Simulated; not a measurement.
# Charge state 0 of O_i (void) in ZnS (F-43m)

Wanted: the geometry of O_i (void) at charge 0 in ZnS (F-43m), and the states that it brings. We take a cell of 54 host atoms with 1 O put in.

Method: plane-wave PAW DFT, r2SCAN; relaxation and single points of a defect supercell.

### 1. The structure

The cell holds 55 atoms: 27 Zn, 27 S and 1 O. Its edges and angles: a = 11.435 Å, b = 11.435 Å, c = 11.435 Å, α = 60.0°, β = 60.0°, γ = 60.0°. It derives from ZnS (space group F-43m). Nearest the centre at fractional (0.083, 0.750, 0.750): O55 at 0.00 Å, Zn17 at 2.33 Å, Zn13 at 2.33 Å, Zn5 at 2.33 Å, Zn35 at 2.33 Å, S52 at 2.70 Å, S48 at 2.70 Å, S54 at 2.70 Å.

As a file:

```xyz
55
Lattice="0.0000 8.0855 8.0855 8.0855 0.0000 8.0855 8.0855 8.0855 0.0000" Properties=species:S:1:pos:R:3 pbc="T T T"
Zn    0.0000    0.0000    0.0000
S     4.0427    4.0427    4.0427
Zn    2.6952    2.6952    0.0000
S     6.7379    6.7379    4.0427
Zn    5.3903    5.3903    0.0000
S     9.4331    9.4331    4.0427
Zn    2.6952    0.0000    2.6952
S     6.7379    4.0427    6.7379
Zn    5.3903    2.6952    2.6952
S     9.4331    6.7379    6.7379
Zn    8.0855    5.3903    2.6952
S    12.1282    9.4331    6.7379
Zn    5.3903    0.0000    5.3903
S     9.4331    4.0427    9.4331
Zn    8.0855    2.6952    5.3903
S    12.1282    6.7379    9.4331
Zn   10.7806    5.3903    5.3903
S    14.8234    9.4331    9.4331
Zn    0.0000    2.6952    2.6952
S     4.0427    6.7379    6.7379
Zn    2.6952    5.3903    2.6952
S     6.7379    9.4331    6.7379
Zn    5.3903    8.0855    2.6952
S     9.4331   12.1282    6.7379
Zn    2.6952    2.6952    5.3903
S     6.7379    6.7379    9.4331
Zn    5.3903    5.3903    5.3903
S     9.4331    9.4331    9.4331
Zn    8.0855    8.0855    5.3903
S    12.1282   12.1282    9.4331
Zn    5.3903    2.6952    8.0855
S     9.4331    6.7379   12.1282
Zn    8.0855    5.3903    8.0855
S    12.1282    9.4331   12.1282
Zn   10.7806    8.0855    8.0855
S    14.8234   12.1282   12.1282
Zn    0.0000    5.3903    5.3903
S     4.0427    9.4331    9.4331
Zn    2.6952    8.0855    5.3903
S     6.7379   12.1282    9.4331
Zn    5.3903   10.7806    5.3903
S     9.4331   14.8234    9.4331
Zn    2.6952    5.3903    8.0855
S     6.7379    9.4331   12.1282
Zn    5.3903    8.0855    8.0855
S     9.4331   12.1282   12.1282
Zn    8.0855   10.7806    8.0855
S    12.1282   14.8234   12.1282
Zn    5.3903    5.3903   10.7806
S     9.4331    9.4331   14.8234
Zn    8.0855    8.0855   10.7806
S    12.1282   12.1282   14.8234
Zn   10.7806   10.7806   10.7806
S    14.8234   14.8234   14.8234
O    12.1282    6.7379    6.7379
```

Known beforehand: the electronic dielectric constant, 6.09, and the static one, 9.21, computed on the host (DFPT, PBEsol, on the r2SCAN cell), and a cell off the functional's own equilibrium shifts the ionic part.

The cell's shortest repeat is 11.4 Å.

### 2. Geometry, r2SCAN

Random displacements of about 0.05 Å break the site symmetry at the start, so that the relaxation can reach a distorted minimum if there is one. Forces are taken at one point at (¼, ¼, ¼).

File q0.relax/input.yaml:

```yaml
crystal:
  lattice:
    - [0.0, 2.69516123, 2.69516123]
    - [2.69516123, 0.0, 2.69516123]
    - [2.69516123, 2.69516123, 0.0]
  atoms:
    - { symbol: Zn, position: [0.0, 0.0, 0.0] }
    - { symbol: S, position: [0.75, 0.75, 0.75] }
  supercell: [3, 3, 3]
  defects: [{ interstitial: { symbol: O, position: [0.083333, 0.75, 0.75] } }]
basis:
  ecutwfc: 500
  xc_grid: 2
hamiltonian:
  xc: r2scan
  pseudopotentials: { kind: paw, paw: { folder: soft_1 } }
kpoints:
  mp_grid: { grid: [1, 1, 1], shift: [0.25, 0.25, 0.25] }
scf:
  occupations: { method: fixed }
  max_iter: 60
output:
  forces: true
  charged_corrections: { epsilon: 6.09, static_epsilon: 9.21 }
relax:
  f_tol: 0.02
  max_steps: 80
  random_displacement: { amplitude: 0.05, seed: 3758 }
checkpoint:
  write: "../q0.relax.run"
  compress: false
  write_wavefunctions: true
  write_every: 100000
```

On the command line:

```console
> dft run input.yaml --threads 4 --pin off --max-ram 15073MiB --backend cpu --events-out ev --progress --plain --runs-dir out
```

Numbers of over 12 decimals in the logs are rounded to 6 here.

The program printed:

```text
[... repeated set-up lines and file paths are left out, and long positions are rounded to six places ...]
Engine: dft, aarch64-unknown-linux-gnu
Pseudopotentials: kind: paw
Pseudopotential: Zn, paw, valence charge 12, recommended cutoff 500 eV (meta_gga), soft_1/Zn.paw
Pseudopotential: S, paw, valence charge 6, recommended cutoff 500 eV (meta_gga), soft_1/S.paw
Pseudopotential: O, paw, valence charge 6, recommended cutoff 500 eV (meta_gga), soft_1/O.paw
Functional definition: r2SCAN
  parameter k0 = 0.174
  parameter k1 = 0.065
  parameter a1 = 4.9479
  exchange = r2scan_x(k0 = k0, k1 = k1, a1 = a1)
  correlation = r2scan_c
Crystal: 55 atoms, lattice volume = 1057.178 Å³
Basis set: ecut = 500 eV, 26813 PW (Γ), exchange–correlation on 180×180×180 points (8 copies of the dense FFT grid, shifted against one another)
Bands: 301, of which v1, the nominal top of the filled ones, is band 246 counted from 1 (245 counted from 0)
Symmetry: 1 space group operations
k-points: 1
Non-local potential: Zn, projectors of the file, l = 0: 2, l = 1: 2, l = 2: 3, l = 3: 1
Non-local potential: S, projectors of the file, l = 0: 2, l = 1: 2, l = 2: 1
Non-local potential: O, projectors of the file, l = 0: 2, l = 1: 2, l = 2: 1
PAW form: soft (Blöchl's): semilocal exchange-correlation on the pseudo side does not see the compensation charge
PAW frozen core: Zn, regenerated for the run's functional (the file was generated under x = pbe(κ = 0.804, μ = 0.219515), c = pbe(β = 0.066725))
PAW frozen core: S, regenerated for the run's functional (the file was generated under x = pbe(κ = 0.804, μ = 0.219515), c = pbe(β = 0.066725))
PAW frozen core: O, regenerated for the run's functional (the file was generated under x = pbe(κ = 0.804, μ = 0.219515), c = pbe(β = 0.066725))
PAW one-centre angular grid: Zn, 590 points (default); XC on 160 Gauss nodes
PAW one-centre angular grid: S, 302 points (default); XC on 160 Gauss nodes
PAW one-centre angular grid: O, 302 points (default); XC on 160 Gauss nodes
Initial density: superposition of atomic densities (chi_scale 0.1, normalization cell, long waves kept (reshape's long-wave potential 0.41 eV rms))
Initial wavefunctions: pseudopotential atomic-orbital guess
Functional: x = r2scan, c = r2scan; τ floored in thin density (d = 2e-4 eV/Å³)
SCF iter   1: F=—  HF=-114870.273347 eV  |F-HF|=—  |Δ(HF+E_count)|=         —  Δρ=8.48e-2  dr2=1.18e2  dr2_τ=2.49e0  ethr=3.10e-3  ⟨swp⟩=5.0  Hψ=1099  notcnv=0  defer=53
preconditioner: auto → Resta (q_TF=auto, 2.402 Å⁻¹)  ε∞=5.5  [insulator: Δε(μ)=0.036 eV  Ē_g=11.929 eV  n_scr=258 (ndim 8)  ℏωp=25.3 eV  f_vac=0.000  ε∞_Penn≈5.5]
SCF iter   2: F=—  HF=-114872.886760 eV  |F-HF|=—  |Δ(HF+E_count)|=    2.61e0  Δρ=6.80e-2  dr2=4.99e1  dr2_τ=6.52e0  ethr=3.10e-3  ⟨swp⟩=4.0  Hψ=1046  notcnv=0  defer=53
SCF iter   3: F=—  HF=-114863.303052 eV  |F-HF|=—  |Δ(HF+E_count)|=    9.58e0  Δρ=3.15e-2  dr2=1.24e1  dr2_τ=2.29e-1  ethr=3.10e-3  ⟨swp⟩=4.0  Hψ=588  notcnv=0  defer=51
SCF iter   4: F=—  HF=-114867.381115 eV  |F-HF|=—  |Δ(HF+E_count)|=    4.08e0  Δρ=4.90e-2  dr2=3.79e1  dr2_τ=1.51e0  ethr=2.53e-3  ⟨swp⟩=5.0  Hψ=587  notcnv=0  defer=53  recentre
SCF iter   5: F=—  HF=-114862.755799 eV  |F-HF|=—  |Δ(HF+E_count)|=    4.63e0  Δρ=1.98e-2  dr2=2.43e0  dr2_τ=9.68e-2  ethr=2.53e-3  ⟨swp⟩=5.0  Hψ=583  notcnv=0  defer=53
SCF iter   6: F=—  HF=-114862.701112 eV  |F-HF|=—  |Δ(HF+E_count)|=   5.47e-2  Δρ=1.76e-2  dr2=2.09e0  dr2_τ=8.22e-2  ethr=4.94e-4  ⟨swp⟩=2.0  Hψ=575  notcnv=0  defer=53
SCF iter   7: F=—  HF=-114862.571691 eV  |F-HF|=—  |Δ(HF+E_count)|=   1.29e-1  Δρ=1.27e-2  dr2=9.48e-1  dr2_τ=4.03e-2  ethr=4.25e-4  ⟨swp⟩=2.0  Hψ=329  notcnv=0  defer=53
SCF iter   8: F=—  HF=-114862.590148 eV  |F-HF|=—  |Δ(HF+E_count)|=   1.85e-2  Δρ=1.48e-2  dr2=1.02e0  dr2_τ=5.01e-2  ethr=1.93e-4  ⟨swp⟩=2.0  Hψ=497  notcnv=0  defer=53
SCF iter   9: F=—  HF=-114862.543923 eV  |F-HF|=—  |Δ(HF+E_count)|=   4.62e-2  Δρ=1.30e-2  dr2=7.46e-1  dr2_τ=1.58e-2  ethr=1.93e-4  ⟨swp⟩=2.0  Hψ=251  notcnv=0  defer=52
SCF iter  10: F=—  HF=-114862.556834 eV  |F-HF|=—  |Δ(HF+E_count)|=   1.29e-2  Δρ=1.23e-2  dr2=7.09e-1  dr2_τ=2.58e-2  ethr=1.52e-4  ⟨swp⟩=2.0  Hψ=329  notcnv=0  defer=53
[...]
SCF iter  54: F=—  HF=-114862.523897 eV  |F-HF|=—  |Δ(HF+E_count)|=   8.40e-4  Δρ=1.02e-2  dr2=4.64e-1  dr2_τ=3.38e-2  ethr=9.29e-5  ⟨swp⟩=2.0  Hψ=251  notcnv=0  defer=51
SCF iter  55: F=—  HF=-114862.524576 eV  |F-HF|=—  |Δ(HF+E_count)|=   6.78e-4  Δρ=1.16e-2  dr2=5.95e-1  dr2_τ=4.27e-2  ethr=9.29e-5  ⟨swp⟩=2.0  Hψ=251  notcnv=0  defer=51
SCF iter  56: F=—  HF=-114862.524033 eV  |F-HF|=—  |Δ(HF+E_count)|=   5.42e-4  Δρ=1.02e-2  dr2=4.66e-1  dr2_τ=3.37e-2  ethr=9.29e-5  ⟨swp⟩=2.0  Hψ=251  notcnv=0  defer=51
SCF iter  57: F=—  HF=-114862.524945 eV  |F-HF|=—  |Δ(HF+E_count)|=   9.12e-4  Δρ=1.16e-2  dr2=5.94e-1  dr2_τ=4.22e-2  ethr=9.29e-5  ⟨swp⟩=2.0  Hψ=251  notcnv=0  defer=51
SCF iter  58: F=—  HF=-114862.524626 eV  |F-HF|=—  |Δ(HF+E_count)|=   3.19e-4  Δρ=1.02e-2  dr2=4.64e-1  dr2_τ=3.57e-2  ethr=9.29e-5  ⟨swp⟩=1.0  Hψ=556  notcnv=0
SCF iter  59: F=—  HF=-114862.527330 eV  |F-HF|=—  |Δ(HF+E_count)|=   2.70e-3  Δρ=1.16e-2  dr2=5.91e-1  dr2_τ=4.00e-2  ethr=9.29e-5  ⟨swp⟩=1.0  Hψ=556  notcnv=0
SCF iter  60: F=—  HF=-114862.524413 eV  |F-HF|=—  |Δ(HF+E_count)|=   2.92e-3  Δρ=1.03e-2  dr2=4.60e-1  dr2_τ=3.93e-2  ethr=9.29e-5  ⟨swp⟩=1.0  Hψ=556  notcnv=0
Error: did not converge after 60 iterations: dr2 = 4.60e-1 (threshold 1.00e-5), under the density mixer `msr1`, which `scf.mixing.algorithm: auto` chose by the deck's other keys (type `scf.mixing.algorithm: msr1` to keep it); [...]
```

Run time: 91 s. Hardware: 4 threads of Arm Neoverse V2, shared host; peak memory 2.6 GiB.

Residual by cycle:

cycle, log10 residual and a bar from the least value:
```
        1        2.1 ##############################
        6        0.3 ########
       12       -0.3 #
       17       -0.3 #
       22       -0.3 
       28       -0.3 
       33       -0.2 #
       39       -0.2 ##
       44       -0.3 
       49       -0.2 #
       55       -0.2 #
       60       -0.3
```

The run stopped without converging, so none of its numbers is a property of the system.

After 60 cycles the residual stands at 0.46, against 0.60 at cycle 31 and a least value of 0.46. The cap of 60 cycles in the input ended the loop.

The program's message: “Error: did not converge after 60 iterations: dr2 = 4.60e-1 (threshold 1.00e-5), under the density mixer `msr1`, which `scf.mixing.algorithm: auto` chose by the deck's other keys (type `scf.mixing.algo …”

### 3. Relaxation

Each atom starts 0.05 Å or so off its site in a random direction: a symmetric start keeps its symmetry, and would miss off-centre moves and Jahn–Teller distortions. Forces are taken at one point at (¼, ¼, ¼).

The mend: a small smearing, so that levels that cross can share an electron.

q0.relax_smeared/input.yaml, as its differences from q0.relax/input.yaml of step 2:

```diff
@@ -19,3 +19,3 @@
 scf:
-  occupations: { method: fixed }
+  occupations: { method: fermi_dirac, width: 0.01 }
   max_iter: 60
@@ -29,3 +29,3 @@
 checkpoint:
-  write: "../q0.relax.run"
+  write: "../q0.relax_smeared.run"
   compress: false
```

The program printed:

```text
[...]
Crystal: 55 atoms, lattice volume = 1057.178 Å³
Basis set: ecut = 500 eV, 26813 PW (Γ), exchange–correlation on 180×180×180 points (8 copies of the dense FFT grid, shifted against one another)
Bands: 301, of which v1, the nominal top of the filled ones, is band 246 counted from 1 (245 counted from 0)
Symmetry: 1 space group operations
k-points: 1
[...]
SCF iter   1: F=—  HF=-114870.279910 eV  |F-HF|=—  |Δ(HF+E_count)|=         —  Δρ=8.41e-2  dr2=1.15e2  dr2_τ=2.43e0  ethr=3.10e-3  ⟨swp⟩=6.0  Hψ=1354  notcnv=0  defer=40
[...]
SCF iter  14: F=-114862.547940 eV  HF=-114862.547940 eV  |F-HF|=1.06e-7  |Δ(HF+E_count)|=   1.31e-5  Δρ=3.41e-5  dr2=8.13e-6  dr2_τ=3.25e-7  ethr=2.03e-9  ⟨swp⟩=4.0  Hψ=1333  notcnv=0
SCF 1 converged in 14 iterations: F = -114862.547940 eV  dr2 = 8.13e-6
[...]
relax step   1: F+E_penalty+E_count = -114862.54794015 eV  Δ(F+E_penalty+E_count) = +0.000e0 eV  max|allowed force component| = 1.306e0 eV/Å  Δτ_max = 0.0000 Å  (14 SCF iters, dr2 threshold 1.00e-5 eV, accepted)
[... the SCF cycles and remarks between the steps are left out from here to the last step ...]
relax step   2: F+E_penalty+E_count = -114863.43592133 eV  Δ(F+E_penalty+E_count) = -8.880e-1 eV  max|allowed force component| = 6.131e-1 eV/Å  Δτ_max = 0.1061 Å  (24 SCF iters, dr2 threshold 1.00e-4 eV, accepted)
relax step   3: F+E_penalty+E_count = -114863.91286578 eV  Δ(F+E_penalty+E_count) = -4.769e-1 eV  max|allowed force component| = 2.807e-1 eV/Å  Δτ_max = 0.1517 Å  (20 SCF iters, dr2 threshold 2.35e-5 eV, accepted)
relax step   4: F+E_penalty+E_count = -114863.99062377 eV  Δ(F+E_penalty+E_count) = -7.776e-2 eV  max|allowed force component| = 1.510e-1 eV/Å  Δτ_max = 0.0860 Å  (21 SCF iters, dr2 threshold 1.65e-5 eV, accepted)
relax step   5: F+E_penalty+E_count = -114864.00068242 eV  Δ(F+E_penalty+E_count) = -1.006e-2 eV  max|allowed force component| = 4.836e-2 eV/Å  Δτ_max = 0.0322 Å  (19 SCF iters, dr2 threshold 4.78e-6 eV, accepted)
SCF iter   1: F=—  HF=-114863.999074 eV  |F-HF|=—  |Δ(HF+E_count)|=         —  Δρ=5.79e-4  dr2=3.55e-3  dr2_τ=3.13e-3  ethr=7.24e-6  ⟨swp⟩=6.0  Hψ=845  notcnv=0  defer=48
[...]
SCF iter  23: F=-114864.001922 eV  HF=-114864.001922 eV  |F-HF|=8.23e-8  |Δ(HF+E_count)|=   1.40e-9  Δρ=2.32e-6  dr2=9.31e-8  dr2_τ=6.98e-10  ethr=2.03e-11  ⟨swp⟩=3.0  Hψ=712  notcnv=0
SCF 6 converged in 23 iterations: F = -114864.001922 eV  dr2 = 9.31e-8
relax step   6: F+E_penalty+E_count = -114864.00192211 eV  Δ(F+E_penalty+E_count) = -1.240e-3 eV  max|allowed force component| = 1.820e-2 eV/Å  Δτ_max = 0.0081 Å  (23 SCF iters, accepted)
NSCF: frozen V_eff on 1 k-points
the search or the solves at the SCF's close seem to have found levels that the self-consistency loop had missed (the run counts 1). By its estimate they hold under 1e-12 electrons; where the run keeps them, the occupations were computed again with them
iter 1 solved again at ethr=1.84e-11 eV; its pass at ethr=3.10e-3 eV (dr2=9.06e-8 eV) is discarded
[...]
SCF iter   2: F=-114864.001922 eV  HF=-114864.001922 eV  |F-HF|=7.28e-8  |Δ(HF+E_count)|=   1.57e-9  Δρ=2.28e-6  dr2=8.15e-8  dr2_τ=6.20e-10  ethr=1.84e-11  ⟨swp⟩=3.0  Hψ=769  notcnv=0
SCF 7 converged in 2 iterations: F = -114864.001922 eV  dr2 = 8.15e-8
[...]
the band table was solved once a step of the walk had ended and its energy, with any forces and stress, was formed, with the checks that follow a solve (914 applications of the Hamiltonian). They found nothing against the state; [...]
SCF converged after 2 iterations
Free energy (F): -114864.001922 eV
[...]
Internal energy: -114863.974191 eV  (E = F + TS)
E sigma→0 (E₀):  -114863.988057 eV
Entropy (-TS):   -0.027731 eV (-0.504 meV/atom)
Fermi energy:    5.689437 eV
[...]
--- Forces (eV/Å), atoms counted from 1 ---
  atom   1  Zn    -0.00673305     0.00115199    -0.00037945
  atom   2  S      0.00374001    -0.00338279     0.00031553
  [... 2 atoms left out ...]
  atom   5  Zn    -0.01666956     0.00608531    -0.00586740
  [... 4 atoms left out ...]
  atom  10  S      0.01434953    -0.00147367    -0.00098667
  [... 2 atoms left out ...]
  atom  13  Zn    -0.01120048    -0.01043201    -0.00021104
  [... 2 atoms left out ...]
  atom  16  S      0.00783610    -0.00070661    -0.01159960
  atom  17  Zn     0.00220940     0.00500107     0.00130966
  [... 17 atoms left out ...]
  atom  35  Zn     0.00231710    -0.00956682    -0.00563803
  [... 12 atoms left out ...]
  atom  48  S      0.00156656     0.00020369     0.01220122
  [... 3 atoms left out ...]
  atom  52  S      0.00548410     0.01821750     0.00196217
  [... 1 atom left out ...]
  atom  54  S     -0.00928599     0.00144523     0.00338517
  atom  55  O     -0.00012412     0.00681869     0.00446184
  max |Σ_I F_I| component: 6.81e-4 eV/Å
--- Band table (eV) ---
[...]
--- Relaxed structure (6 steps of the walk, 6 accepted, 0 SCFs on fresh bases) ---
  F+E_penalty+E_count = -114864.00192211 eV   max|allowed force component| = 1.820e-2 eV/Å
  atoms:
    - { symbol: Zn, position: [-0.000572, 0.002303, 0.002240] }
    - { symbol: S, position: [0.249630, 0.250606, 0.250821] }
    [... 2 atoms left out ...]
    - { symbol: Zn, position: [0.009608, -0.029946, 0.677028] }
    [... 4 atoms left out ...]
    - { symbol: S, position: [0.260435, 0.574004, 0.574007] }
    [... 2 atoms left out ...]
    - { symbol: Zn, position: [0.010142, 0.677011, -0.030130] }
    [... 2 atoms left out ...]
    - { symbol: S, position: [0.260333, 0.926952, 0.572117] }
    - { symbol: Zn, position: [0.009215, 0.676042, 0.675611] }
    [... 17 atoms left out ...]
    - { symbol: Zn, position: [0.302921, 0.676729, 0.676900] }
    [... 12 atoms left out ...]
    - { symbol: S, position: [0.907508, 0.574118, 0.926948] }
    [... 3 atoms left out ...]
    - { symbol: S, position: [0.907267, 0.927187, 0.573750] }
    [... 1 atom left out ...]
    - { symbol: S, position: [0.905082, 0.927329, 0.927513] }
    - { symbol: O, position: [0.084257, 0.751929, 0.751698] }
```

Elapsed: 4.9 min, on 4 threads; peak memory 2.9 GiB; 19 min of CPU time.

The steps of the relaxation:

| step | energy less that of the first step (eV) | largest force component (eV/Å) |
| --- | --- | --- |
| 1 | 0.0000 | 1.3058 |
| 2 | -0.8880 | 0.6131 |
| 3 | -1.3649 | 0.2807 |
| 4 | -1.4427 | 0.1510 |
| 5 | -1.4527 | 0.0484 |
| 6 | -1.4540 | 0.0182 |

The atoms that moved most (Å, from the sites as typed, ahead of the random displacement):

| atom | dx | dy | dz | length |
| --- | --- | --- | --- | --- |
| Zn35 | 0.163 | -0.164 | -0.165 | 0.284 |
| Zn13 | -0.161 | -0.162 | 0.165 | 0.282 |
| Zn5 | -0.159 | 0.161 | -0.165 | 0.280 |
| Zn17 | 0.147 | 0.146 | 0.150 | 0.256 |
| S54 | 0.173 | -0.007 | -0.008 | 0.174 |
| S12 | -0.008 | 0.168 | -0.007 | 0.169 |
| S16 | -0.008 | -0.008 | 0.166 | 0.166 |
| S52 | 0.007 | -0.154 | 0.008 | 0.155 |

The largest force component ends at 0.0182 eV/Å, within the tolerance of 0.02 eV/Å. The energy fell by 1.45 eV, counted from the randomly displaced start.

Neighbours of O55 at the end:

| atom | distance (Å) |
| --- | --- |
| Zn5 | 2.037 |
| Zn13 | 2.037 |
| Zn35 | 2.042 |
| Zn17 | 2.119 |
| S16 | 2.839 |
| S54 | 2.840 |
| S12 | 2.844 |
| S48 | 2.867 |
| S52 | 2.870 |
| S10 | 2.875 |

[end of part 1 of 2]

[Logs are printed without paths, hosts, clocks, repeated set-up lines and the standing remarks that a program may print on its own settings, such as how far it seeks lower states.]

[Hosts, paths, dates, database ids (printed as entryN), source tags and the programs' standing remarks are cut or masked in the printed files.]

[A defect's name tells the site on which it was built; relaxed atoms can leave that site.]

[For some hosts the program warned that the k-mesh of the response run may be too coarse for force constants and the static dielectric constant; such warnings are not shown here.]
